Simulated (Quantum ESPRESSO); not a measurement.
# Angle-resolved view of bilayer T-TiS2, part 8 of 10

Aim: the bands that angle-resolved photoemission would see on bilayer T-TiS2, and the vacuum level.

Quantum ESPRESSO 7.5; DFT, PBE, plane waves, ultrasoft GBRV pseudopotentials, scalar-relativistic.

So far. Step 8 (Projected DOS and spectra): The DOS rests on a finite mesh, so a small value at the Fermi level is uncertain. At the Fermi level the DOS is 0.85 states/eV a cell, and on the broadened curves Ti 3d holds 68 % of the total there.

### Step 9. Bands by layer (continued)

A(k,E), top over k along the path and E. Zero: Fermi level.

Ten even steps from '_' (0.01 eV⁻¹) to '@' (2.46 eV⁻¹), each cell a mean:
```
..::----====--::....__________..::::::..____________........
......::::::::....______________......::::----==----::......
%%%%%%##**++======--::..____..::==**##############%%@@@@@@%%
######**++++++++++**==------==****==--::::::::::::::::==**##
....::--====++++++**%%@@##@@%%++--::..____________..----....
____________..........==@@++::::----==----::::::----..______
__________________..::**==**--....__....::::----..__________
____________....::==**--::::++++==::..______________________
__________::----++==::......::----++++====----::..__________
______::--::::==----::......::--::..::----------==--..______
--====--::--==--::....::::::....--::....::::::::--==++====--
##******##++----======**####++====**======++++++++++****####
::--==++==------::--==::..::----::::--::::--========++==--::
..----..::==++==--::..________::----====--............::--..
##++--==++==----::::::......::::::--==------::::::::----==##
--======::............................::::::........::--==--
__________________..............________..::::....::--::____
____________________________________________..::::..________
____________________________________________________________
____________________________________________________________
____________________________________________________________
____________________________________________________________
```
Columns: k along the path (Å⁻¹) from 0 to 2.95; rows upwards: E (eV) from -7.7 to 3.00.

A(k,E), middle over k along the path and E. Zero: Fermi level.

Values in eV⁻¹, 12 rows by 16 columns, each cell a mean:
```
0.19 0.35 0.50 0.49 0.29 0.15 0.09 0.11 0.27 0.30 0.18 0.14 0.13 0.14 0.22 0.18
0.72 0.61 0.60 0.68 0.76 0.60 0.44 0.52 0.79 0.76 0.55 0.33 0.22 0.28 0.46 0.70
0.18 0.32 0.43 0.51 0.66 1.00 1.12 1.09 0.71 0.44 0.24 0.14 0.12 0.35 0.41 0.19
0.04 0.05 0.07 0.12 0.25 0.80 1.63 1.30 0.47 0.30 0.42 0.50 0.52 0.26 0.06 0.04
0.07 0.09 0.34 0.76 1.21 1.29 0.48 0.81 1.36 1.28 1.01 0.80 0.72 0.25 0.09 0.07
0.62 0.87 0.81 1.04 1.03 0.47 0.48 0.47 0.75 0.54 0.70 0.81 0.81 1.24 0.90 0.60
1.57 1.55 1.70 1.19 0.90 1.01 1.09 1.07 0.89 1.25 1.12 1.30 1.46 1.50 1.67 1.60
0.99 0.91 0.83 1.01 0.68 0.30 0.14 0.19 0.53 0.83 0.87 0.59 0.51 0.52 0.84 1.01
1.61 1.39 1.09 0.62 0.50 0.39 0.30 0.34 0.45 0.57 0.95 0.83 0.53 0.59 1.09 1.58
0.11 0.12 0.08 0.06 0.07 0.19 0.30 0.26 0.11 0.06 0.09 0.49 0.82 0.78 0.35 0.12
0.04 0.03 0.03 0.02 0.02 0.02 0.03 0.02 0.02 0.02 0.03 0.04 0.06 0.06 0.04 0.04
0.02 0.02 0.02 0.01 0.01 0.01 0.01 0.01 0.01 0.01 0.02 0.02 0.02 0.02 0.02 0.02
```
Columns: k along the path (Å⁻¹) from 0 to 2.95; rows upwards: E (eV) from -7.7 to 3.00.

Peaks of A(k,E) at the labelled points: for each region the eleven nearest the zero at most, each over 6 % of that point's highest, and the highest may be left out; weight and spread sum the levels within three half widths or 0.3 eV, so near peaks share levels. Peaks of the spectral function, the first 40 of 66 rows:

```tsv
point	weight on	E (eV)	A (1/eV)	weight near the peak	rms spread of levels (eV)
K	total	-4.2	8.126	6	0.15
K	total	-2.54	8.228	6	0.185
K	total	1.36	5.685	4	0.141
K	total	1.64	6.908	6	0.195
K	top	-4.16	2.728	1.749	0.133
K	top	-2.54	2.514	1.925	0.191
K	top	1.36	2.437	1.701	0.141
K	top	1.64	2.91	2.553	0.196
K	middle	-4.38	3.762	2.501	0.153
K	middle	-2.56	3.218	2.149	0.172
K	middle	1.36	0.811	0.598	0.141
K	middle	1.64	1.088	0.894	0.189
Γ	total	-5.18	2.241	1	0
Γ	total	-4.34	2.287	1	0
Γ	total	-2.64	8.619	4	0.013
Γ	total	-2.02	2.71	1	0
Γ	total	-0.82	2.551	1	0
Γ	total	0.14	8.872	8	0.212
Γ	total	0.56	9.828	7	0.251
Γ	total	0.96	3.666	6	0.321
Γ	total	1.38	2.798	2	0.208
Γ	top	-5.18	0.687	0.303	0
Γ	top	-4.34	0.892	0.395	0
Γ	top	-2.64	3.023	1.404	0.013
Γ	top	-2.02	0.913	0.334	0
Γ	top	-0.82	0.824	0.321	0
Γ	top	0.16	2.61	2.834	0.206
Γ	top	0.56	4.087	2.662	0.231
Γ	top	0.94	1.383	2.112	0.162
Γ	top	1.38	0.879	0.665	0.207
Γ	middle	-5.18	0.867	0.395	0
Γ	middle	-4.34	0.502	0.21	0
Γ	middle	-2.64	2.574	1.192	0.013
Γ	middle	-2.02	0.883	0.332	0
Γ	middle	-0.82	0.902	0.357	0
Γ	middle	0.14	3.682	2.333	0.18
Γ	middle	0.54	1.675	2.588	0.281
Γ	middle	0.98	0.903	1.19	0.371
Γ	middle	1.4	1.044	0.67	0.202
M	total	-4	2.642	2	0.192
```

States with weight above 0.08 nearest the zero at K of the zone, within the window kept, -5.4 to 3.1 eV (levels that the program groups as degenerate share a row):

```tsv
E (eV)	weight, total	weight, top	weight, middle
-4.16	2.00	0.90	0.20
-3.98	1.00	0.31	0.38
-2.90	1.00	0.33	0.34
-2.57	2.00	0.63	0.74
-2.56	1.00	0.24	0.52
-2.35	2.00	0.72	0.55
1.34	1.00	0.43	0.14
1.34	1.00	0.43	0.13
1.62	2.00	0.84	0.33
1.81	2.00	0.85	0.30
```

States with weight above 0.08 nearest the zero at Γ of the zone, within the window kept, -5.4 to 3.1 eV (levels that the program groups as degenerate share a row):

```tsv
E (eV)	weight, total	weight, top	weight, middle
-2.66	2.00	0.69	0.61
-2.63	2.00	0.71	0.58
-2.02	1.00	0.33	0.33
-0.82	1.00	0.32	0.36
0.09	2.00	0.54	0.91
0.19	2.00	0.55	0.90
0.55	2.00	0.87	0.26
0.56	2.00	0.87	0.27
0.98	1.00	0.37	0.26
1.40	1.00	0.29	0.41
```

States with weight above 0.08 nearest the zero at M of the zone, within the window kept, -5.4 to 3.1 eV (levels that the program groups as degenerate share a row):

```tsv
E (eV)	weight, total	weight, top	weight, middle
-2.29	1.00	0.38	0.23
-1.62	1.00	0.31	0.38
-1.37	1.00	0.31	0.38
-1.20	1.00	0.29	0.43
-0.03	1.00	0.39	0.21
0.13	1.00	0.33	0.34
1.68	1.00	0.48	0.04
1.68	1.00	0.48	0.04
2.10	1.00	0.45	0.10
2.12	1.00	0.45	0.10
```

Wall times in the study that this comes from, which may hold more runs than are used here (Quantum ESPRESSO's pw.x, PBE, TiS2, 6 atoms, cutoff 544.2 eV), all on 4 MPI ranks of Intel Xeon Platinum 8259CL at 2.50GHz (Skylake/Cascade Lake), shared host:

| run | k-mesh | wall time |
| --- | --- | --- |
| SCF | 12×12×1 | 47 s |
| bands at fixed density | – | 43 s |

Each time is that of one step. Some steps read the files of earlier runs, which need not all be listed here.

(Part 8 of 10 ends here.)

[Logs are printed without paths, hosts, clocks, repeated set-up lines and the standing remarks that a program may print on its own settings, such as how far it seeks lower states.]

[Hosts, paths, dates, database ids (printed as entryN), source tags and the programs' standing remarks are cut or masked in the printed files.]

[Maps of the electrostatic potential energy from the unnamed code leave out the sawtooth potential of an applied field or a dipole correction, so their vacuum need not be flat; work functions include it.]
